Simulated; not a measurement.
# Self-trapping of an added hole in CsBr (Pm-3m)

Aim: find out whether an added hole stays on a pair of Br atoms pulled together in CsBr (Pm-3m) by distorting the lattice there, how its energy compares with the band edge, and how the answer depends on the level of theory. The model is a cell of 54 host atoms.

Method: plane-wave PAW DFT, PBE0 form with 0.336 exact exchange; relaxation of all atoms of a supercell at fixed charge in a uniform background; PAW set soft_1.

This is a report of a sequence of runs, with most program output left out.

In doubt: the hybrid run may have settled on a false gap or state (step 2), so the values of those runs are not to be relied on; a hybrid run on one k-point (steps 2, 4), which bears on gaps, levels and energies.

## Step 1: The structure

The cell holds 54 atoms: 27 Cs and 27 Br. Its edges and angles: a = 13.159 Å, b = 13.159 Å, c = 13.159 Å, α = 90.0°, β = 90.0°, γ = 90.0°. It derives from CsBr (space group Pm-3m). Nearest the centre at fractional (0.333, 0.500, 0.500): Br10 at 1.47 Å, Br28 at 1.47 Å, Cs35 at 3.10 Å, Cs29 at 3.10 Å, Cs33 at 3.10 Å, Cs27 at 3.10 Å, Br8 at 4.90 Å, Br4 at 4.90 Å. The cell carries charge +1.

Known beforehand: the electronic dielectric constant, 2.98, and the static one, 12.13, from a response run on this crystal (DFPT, PBEsol) at that run's own cell.

The cell's shortest repeat is 13.2 Å.

The centre named in tables marks the trial (a pair of Br atoms pulled together), and distances without another origin count from it. The distances above are those of the displaced start.

## Step 2: Relaxation with the hole, PBE0 (α = 0.336)

Semilocal functionals spread an added carrier through self-interaction, so the relaxation is made with exact exchange mixed in. Its share α is set to 1/ε∞ of the host. A carrier doesn't trap itself from the perfect lattice, where equivalent sites compete, so the atoms around the trial site start displaced and the spin starts there. The total moment is locked to that of one carrier.

File qp1_M1_trap.hrelax/input.yaml:

```yaml
crystal:
  lattice:
    - [13.15894057, 0.0, 0.0]
    - [0.0, 13.15894057, 0.0]
    - [0.0, 0.0, 13.15894057]
  atoms:
    - { symbol: Cs, position: [0.0, 0.0, 0.0] }
    - { symbol: Br, position: [0.166667, 0.166667, 0.166667] }
    - { symbol: Cs, position: [0.0, 0.0, 0.333333] }
    - { symbol: Br, position: [0.166667, 0.166667, 0.5] }
    - { symbol: Cs, position: [0.0, 0.0, 0.666667] }
    - { symbol: Br, position: [0.166667, 0.166667, 0.833333] }
    - { symbol: Cs, position: [0.0, 0.333333, 0.0] }
    - { symbol: Br, position: [0.166667, 0.5, 0.166667] }
    - { symbol: Cs, position: [0.0, 0.333333, 0.333333] }
    - { symbol: Br, position: [0.22161, 0.5, 0.5], spin: 0.5 }
    - { symbol: Cs, position: [0.0, 0.333333, 0.666667] }
    - { symbol: Br, position: [0.166667, 0.5, 0.833333] }
    - { symbol: Cs, position: [0.0, 0.666667, 0.0] }
    - { symbol: Br, position: [0.166667, 0.833333, 0.166667] }
    - { symbol: Cs, position: [0.0, 0.666667, 0.333333] }
    - { symbol: Br, position: [0.166667, 0.833333, 0.5] }
    - { symbol: Cs, position: [0.0, 0.666667, 0.666667] }
    - { symbol: Br, position: [0.166667, 0.833333, 0.833333] }
    - { symbol: Cs, position: [0.333333, 0.0, 0.0] }
    - { symbol: Br, position: [0.5, 0.166667, 0.166667] }
    - { symbol: Cs, position: [0.333333, 0.0, 0.333333] }
    - { symbol: Br, position: [0.5, 0.166667, 0.5] }
    - { symbol: Cs, position: [0.333333, 0.0, 0.666667] }
    - { symbol: Br, position: [0.5, 0.166667, 0.833333] }
    - { symbol: Cs, position: [0.333333, 0.333333, 0.0] }
    - { symbol: Br, position: [0.5, 0.5, 0.166667] }
    - { symbol: Cs, position: [0.333333, 0.333333, 0.333333] }
    - { symbol: Br, position: [0.445056, 0.5, 0.5], spin: 0.5 }
    - { symbol: Cs, position: [0.333333, 0.333333, 0.666667] }
    - { symbol: Br, position: [0.5, 0.5, 0.833333] }
    - { symbol: Cs, position: [0.333333, 0.666667, 0.0] }
    - { symbol: Br, position: [0.5, 0.833333, 0.166667] }
    - { symbol: Cs, position: [0.333333, 0.666667, 0.333333] }
    - { symbol: Br, position: [0.5, 0.833333, 0.5] }
    - { symbol: Cs, position: [0.333333, 0.666667, 0.666667] }
    - { symbol: Br, position: [0.5, 0.833333, 0.833333] }
    - { symbol: Cs, position: [0.666667, 0.0, 0.0] }
    - { symbol: Br, position: [0.833333, 0.166667, 0.166667] }
    - { symbol: Cs, position: [0.666667, 0.0, 0.333333] }
    - { symbol: Br, position: [0.833333, 0.166667, 0.5] }
    - { symbol: Cs, position: [0.666667, 0.0, 0.666667] }
    - { symbol: Br, position: [0.833333, 0.166667, 0.833333] }
    - { symbol: Cs, position: [0.666667, 0.333333, 0.0] }
    - { symbol: Br, position: [0.833333, 0.5, 0.166667] }
    - { symbol: Cs, position: [0.666667, 0.333333, 0.333333] }
    - { symbol: Br, position: [0.833333, 0.5, 0.5] }
    - { symbol: Cs, position: [0.666667, 0.333333, 0.666667] }
    - { symbol: Br, position: [0.833333, 0.5, 0.833333] }
    - { symbol: Cs, position: [0.666667, 0.666667, 0.0] }
    - { symbol: Br, position: [0.833333, 0.833333, 0.166667] }
    - { symbol: Cs, position: [0.666667, 0.666667, 0.333333] }
    - { symbol: Br, position: [0.833333, 0.833333, 0.5] }
    - { symbol: Cs, position: [0.666667, 0.666667, 0.666667] }
    - { symbol: Br, position: [0.833333, 0.833333, 0.833333] }
  host:
    repeats: [3, 3, 3]
    atoms:
      - { symbol: Cs, position: [0.0, 0.0, 0.0] }
      - { symbol: Br, position: [0.5, 0.5, 0.5] }
total_charge: 1
basis:
  ecutwfc: 420
  xc_grid: 2
hamiltonian:
  xc: { preset: pbe0, exx: 0.336 }
  pseudopotentials: { kind: paw, paw: { folder: soft_1 } }
kpoints:
  mp_grid: { grid: [1, 1, 1] }
magnetization:
  spin_polarized: true
  initial_magnetization: 1
  spin_locking: { lock_magnetization: hard }
scf:
  occupations: { method: fixed }
  max_iter: 100
output:
  forces: true
  charged_corrections:
    epsilon: 2.98
    static_epsilon: 12.13
    defect_position: [0.333333, 0.5, 0.5]
relax:
  f_tol: 0.03
  max_steps: 45
  random_displacement: { amplitude: 0.02, seed: 6292 }
checkpoint:
  write: "../qp1_M1_trap.hrelax.run"
  compress: false
  write_wavefunctions: true
  write_every: 100000
```

On the command line:

```bash
$ dft run input.yaml --threads 4 --pin off --max-ram 17899MiB --backend cpu --events-out ev --progress --plain --runs-dir out
```

It took 34 min on 4 threads of Arm Neoverse V1, shared host; peak memory 5.7 GiB; 2.2 h of CPU time.

Relaxation path:

| step | energy less that of the first step (eV) | largest force component (eV/Å) |
| --- | --- | --- |
| 1 | 0.0000 | 0.5959 |
| 2 | -0.5139 | 0.1586 |
| 3 | -0.5690 | 0.0177 |
| 4 | -0.5690 | 0.0179 |

The atoms that moved most (Å, from the sites as typed, ahead of the random displacement, the mean shift of all atoms taken out):

| atom | dx | dy | dz | length |
| --- | --- | --- | --- | --- |
| Cs29 | 0.000 | -0.190 | 0.195 | 0.273 |
| Cs33 | -0.004 | 0.185 | -0.197 | 0.271 |
| Cs27 | 0.000 | -0.188 | -0.191 | 0.268 |
| Cs35 | -0.007 | 0.190 | 0.187 | 0.267 |
| Cs9 | -0.042 | -0.083 | -0.077 | 0.121 |
| Cs47 | 0.047 | -0.075 | 0.081 | 0.120 |
| Cs51 | 0.046 | 0.075 | -0.080 | 0.119 |
| Cs11 | -0.042 | -0.082 | 0.074 | 0.118 |

The moves above count from the input, in which the atoms at the trial site were already displaced.

Neighbours of the ideal centre at the end:

| atom | distance (Å) |
| --- | --- |
| Br28 | 1.417 |
| Br10 | 1.440 |
| Cs27 | 3.369 |
| Cs35 | 3.369 |
| Cs33 | 3.373 |
| Cs29 | 3.374 |
| Br30 | 4.850 |
| Br4 | 4.853 |
| Br12 | 4.857 |
| Br26 | 4.857 |
| Br16 | 4.858 |
| Br22 | 4.858 |
| Br34 | 4.863 |
| Br8 | 4.863 |

Largest moments: 0.40 μB on Br28, 0.40 μB on Br10 and 0.01 μB on Br46. The sizes of the moments in the atoms' spheres add to about 0.8 μB, shared by 2.1 atoms in effect, 98 % of it within 3.2 Å of the largest: the carrier is localised at or next to the trial site.

## Step 3: The states that it is compared with

Its energy has a meaning only beside the cell without the carrier and the carrier left in the undistorted cell, under the same functional.

Times on 4 threads of Arm Neoverse V1, shared host:

| charge | start | kind | largest moment on one atom (μB) | time |
| --- | --- | --- | --- | --- |
| 0 | ideal sites | relaxation | - | 4.2 min |
| +1 | ideal sites | single point, state in doubt | 0.04 | 16 min |

Distances from Br28, which holds the largest moment, without and with the hole:

| atom | without (Å) | with (Å) | change (Å) |
| --- | --- | --- | --- |
| Br10 | 4.39 | 2.86 | -1.53 |
| Cs35 | 3.80 | 3.66 | -0.14 |
| Cs29 | 3.80 | 3.66 | -0.14 |
| Cs27 | 3.80 | 3.66 | -0.14 |
| Cs33 | 3.80 | 3.66 | -0.14 |

The hole binds Br28 and Br10 into a pair, 4.39 Å apart without it and 2.86 Å with it.

## Step 4: States in the gap, PBE0 (α = 0.336)

A single point on the relaxed atoms asks for the levels and how far each is spread.

File qp1_M1_trap.hyb/input.yaml:

```yaml
crystal:
  checkpoint: "../qp1_M1_trap.hrelax.run"
  host: checkpoint
total_charge: 1
basis:
  ecutwfc: 420
  xc_grid: 2
hamiltonian:
  xc: { preset: pbe0, exx: 0.336 }
  pseudopotentials: { kind: paw, paw: { folder: soft_1 } }
kpoints:
  mp_grid: { grid: [1, 1, 1] }
magnetization:
  spin_polarized: true
  initial_magnetization: 1
  spin_locking: { lock_magnetization: hard }
scf:
  occupations: { method: fixed }
  max_iter: 100
output:
  forces: true
  charged_corrections:
    epsilon: 2.98
    static_epsilon: 12.13
    defect_position: [0.333333, 0.5, 0.5]
  eigenvalues: true
  eigenstates: { localisation: true }
  populations: true
  efg: {}
  write_density: true
  write_potential: true
  volumetric_format: npy
checkpoint:
  read: "../qp1_M1_trap.hrelax.run"
  write: "../qp1_M1_trap.hyb.run"
  compress: false
  write_wavefunctions: true
  write_every: 100000
```

The job ended after 7.9 min (4 threads; peak memory 5.8 GiB; 30 min of CPU time).

From eigenstates.tsv, first k-point; energies on the run's zero. The participation number counts the atoms that a state is spread over, of 54; bands count from 0.

| spin | band | energy (eV) | occupation | participation | largest share on | share |
| --- | --- | --- | --- | --- | --- | --- |
| down | 209 | 0.909 | 1.00 | 14.8 | Br38 | 0.11 |
| down | 210 | 0.917 | 1.00 | 8.1 | Br44 | 0.15 |
| down | 211 | 0.918 | 1.00 | 8.1 | Br40 | 0.15 |
| down | 212 | 0.950 | 1.00 | 20.2 | Br40 | 0.09 |
| down | 213 | 0.950 | 1.00 | 20.0 | Br44 | 0.09 |
| down | 214 | 0.978 | 1.00 | 19.1 | Br40 | 0.07 |
| down | 215 | 3.977 | 0.00 | 2.2 | Br10 | 0.47 |
| down | 216 | 7.707 | 0.00 | 50.4 | Br46 | 0.03 |
| down | 217 | 8.466 | 0.00 | 47.8 | Cs33 | 0.03 |
| down | 218 | 8.476 | 0.00 | 46.0 | Cs15 | 0.03 |
| down | 219 | 8.912 | 0.00 | 27.5 | Br46 | 0.10 |
| up | 210 | 0.909 | 1.00 | 14.8 | Br38 | 0.11 |
| up | 211 | 0.916 | 1.00 | 8.1 | Br44 | 0.15 |
| up | 212 | 0.917 | 1.00 | 8.1 | Br40 | 0.15 |
| up | 213 | 0.949 | 1.00 | 20.2 | Br40 | 0.09 |
| up | 214 | 0.950 | 1.00 | 20.0 | Br44 | 0.09 |
| up | 215 | 0.978 | 1.00 | 19.1 | Br40 | 0.07 |
| up | 216 | 7.696 | 0.00 | 49.7 | Br46 | 0.03 |
| up | 217 | 8.467 | 0.00 | 47.8 | Cs31 | 0.03 |
| up | 218 | 8.471 | 0.00 | 45.9 | Cs15 | 0.03 |
| up | 219 | 8.868 | 0.00 | 27.3 | Br46 | 0.10 |
| up | 220 | 8.956 | 0.00 | 31.8 | Cs15 | 0.06 |

Under PBE0 form with 0.336 exact exchange at the zone centre alone, the highest filled state is spin down, spread over 19 of 54 atoms, and the lowest empty one, 3.00 eV above it, is spin down, spread over 2 of 54 atoms.

Valence electrons by atom (Löwdin), nearest atoms first, with the excess over far atoms of the same element, which can also hold differences between inequivalent host sites (the log counts sites from 0):

| atom | distance from the centre (Å) | electrons | excess |
| --- | --- | --- | --- |
| Br28 | 1.42 | 7.322 | -0.381 |
| Br10 | 1.44 | 7.322 | -0.381 |
| Cs27 | 3.37 | 8.235 | 0.006 |
| Cs35 | 3.37 | 8.235 | 0.006 |
| Cs33 | 3.37 | 8.235 | 0.006 |
| Cs29 | 3.37 | 8.235 | 0.006 |
| Br30 | 4.85 | 7.704 | 0.001 |
| Br4 | 4.85 | 7.704 | 0.001 |

The largest moments in the atoms' spheres: Br28 0.40, Br10 0.40, Br46 0.01, Cs27 0.00, Cs35 0.00, Cs29 0.00 μB.

Isotropic hyperfine couplings from the contact spin densities (Fermi contact term with core polarisation, no dipolar part), the largest:

| atom | isotope | distance from the centre (Å) | contact spin density (e/Å³) | A (MHz) |
| --- | --- | --- | --- | --- |
| Br10 | 79Br | 1.44 | 1.64 | 273.7 |
| Br28 | 79Br | 1.42 | 1.64 | 272.5 |
| Cs35 | 133Cs | 3.37 | -0.0595 | -5.2 |
| Cs27 | 133Cs | 3.37 | -0.0595 | -5.2 |
| Cs29 | 133Cs | 3.37 | -0.0592 | -5.2 |
| Cs33 | 133Cs | 3.37 | -0.0587 | -5.1 |
| Br46 | 79Br | 6.57 | 0.0136 | 2.3 |
| Cs9 | 133Cs | 5.47 | 0.00613 | 0.5 |
| Cs11 | 133Cs | 5.47 | 0.00599 | 0.5 |
| Cs17 | 133Cs | 5.47 | 0.00593 | 0.5 |

Spin density in the ac plane at fractional y = 0.500, through the centre, with atoms of Br within 0.45 Å of it.

Values in e/Å³, 13 rows by 16 columns, each cell a mean:
```
0.00 0.00 0.00 0.00 0.00 0.00 0.00 0.00 0.00 0.00 0.00 0.00 0.00 0.00 0.00 0.00
0.00 0.00 0.00 0.00 0.00 0.00 0.00 0.00 0.00 0.00 0.00 0.00 0.00 0.00 0.00 0.00
0.00 0.00 0.00 0.00 0.00 0.00 0.00 0.00 0.00 0.00 0.00 0.00 0.00 0.00 0.00 0.00
0.00 0.00 0.00 0.00 0.00 0.00 0.00 0.00 0.00 0.00 0.00 0.00 0.00 0.00 0.00 0.00
0.00 0.00 0.00 0.00 0.00 0.00 0.00 0.00 0.00 0.00 0.00 0.00 0.00 0.00 0.00 0.00
0.00 0.01 0.04 0.01 0.04 0.00 0.04 0.01 0.03 0.01 0.00 0.00 0.00 0.00 0.00 0.00
0.00 0.02 0.13 0.05 0.16 0.02 0.16 0.07 0.11 0.01 0.00 0.00 0.00 0.00 0.00 0.00
0.00 0.00 0.02 0.00 0.02 0.00 0.02 0.00 0.02 0.00 0.00 0.00 0.00 0.00 0.00 0.00
0.00 0.00 0.00 0.00 0.00 0.00 0.00 0.00 0.00 0.00 0.00 0.00 0.00 0.00 0.00 0.00
0.00 0.00 0.00 0.00 0.00 0.00 0.00 0.00 0.00 0.00 0.00 0.00 0.00 0.00 0.00 0.00
0.00 0.00 0.00 0.00 0.00 0.00 0.00 0.00 0.00 0.00 0.00 0.00 0.00 0.00 0.00 0.00
0.00 0.00 0.00 0.00 0.00 0.00 0.00 0.00 0.00 0.00 0.00 0.00 0.00 0.00 0.00 0.00
0.00 0.00 0.00 0.00 0.00 0.00 0.00 0.00 0.00 0.00 0.00 0.00 0.00 0.00 0.00 0.00
```
Columns run along a (13.2 Å), rows up along c (13.2 Å). Atoms in or near the plane, at fractional coordinates: Br at (0.16, 0.17), Br at (0.22, 0.50), Br at (0.17, 0.83), Br at (0.50, 0.17), Br at (0.44, 0.50), Br at (0.50, 0.83), Br at (0.83, 0.17), Br at (0.83, 0.50), Br at (0.83, 0.83).

Electrostatic potential energy in the ac plane at fractional y = 0.500, through the centre, with atoms of Br within 0.45 Å of it. With pseudopotentials it is smooth inside the atoms' cores, unlike the true potential.

Values in eV, 13 rows by 16 columns, each cell a mean:
```
  7   8   8   8   8   7   8   8   8   8   7   7   8   8   8   7
  9   3 -27 -13   8   9   7 -17 -25   5   9   8  -7 -33  -4   8
  9  -1 -42 -24   7   9   7 -29 -39   2   9   8 -12 -42  -8   9
  7   8   6   7   8   8   8   7   6   8   7   8   8   7   8   8
  7   7   8   8   8   7   8   8   8   7   7   7   8   9   8   7
  7   7   4 -13  -3   6  -6 -12   5   7   7   8   1 -14   3   8
  8   7  -8 -52 -29   3 -36 -50  -2   7   8   8 -19 -53 -12   8
  7   7   6  -3   2   7   1  -2   6   7   7   8   5  -2   6   8
  7   8   8   8   8   7   8   9   8   7   7   7   8   9   8   7
  8   7   1   5   8   8   8   4   2   8   8   8   6   2   7   8
  9  -3 -49 -29   7   9   6 -35 -46   1   9   8 -17 -51 -11   9
  8   5 -16  -5   8   8   8  -8 -14   6   8   8  -1 -20   1   8
  7   8   9   8   7   7   7   9   9   8   7   7   8   9   8   7
```
Columns run along a (13.2 Å; values clipped at the 3rd and 97th percentile), rows up along c (13.2 Å). Atoms in or near the plane, at fractional coordinates: Br at (0.16, 0.17), Br at (0.22, 0.50), Br at (0.17, 0.83), Br at (0.50, 0.17), Br at (0.44, 0.50), Br at (0.50, 0.83), Br at (0.83, 0.17), Br at (0.83, 0.50), Br at (0.83, 0.83).

(Part 1 of 2 ends here.)

[Logs are printed without paths, hosts, clocks, repeated set-up lines and the standing remarks that a program may print on its own settings, such as how far it seeks lower states.]

[Hosts, paths, dates, database ids (printed as entryN), source tags and the programs' standing remarks are cut or masked in the printed files.]

[For some hosts the program warned that the k-mesh of the response run may be too coarse for force constants and the static dielectric constant; such warnings are not shown here.]
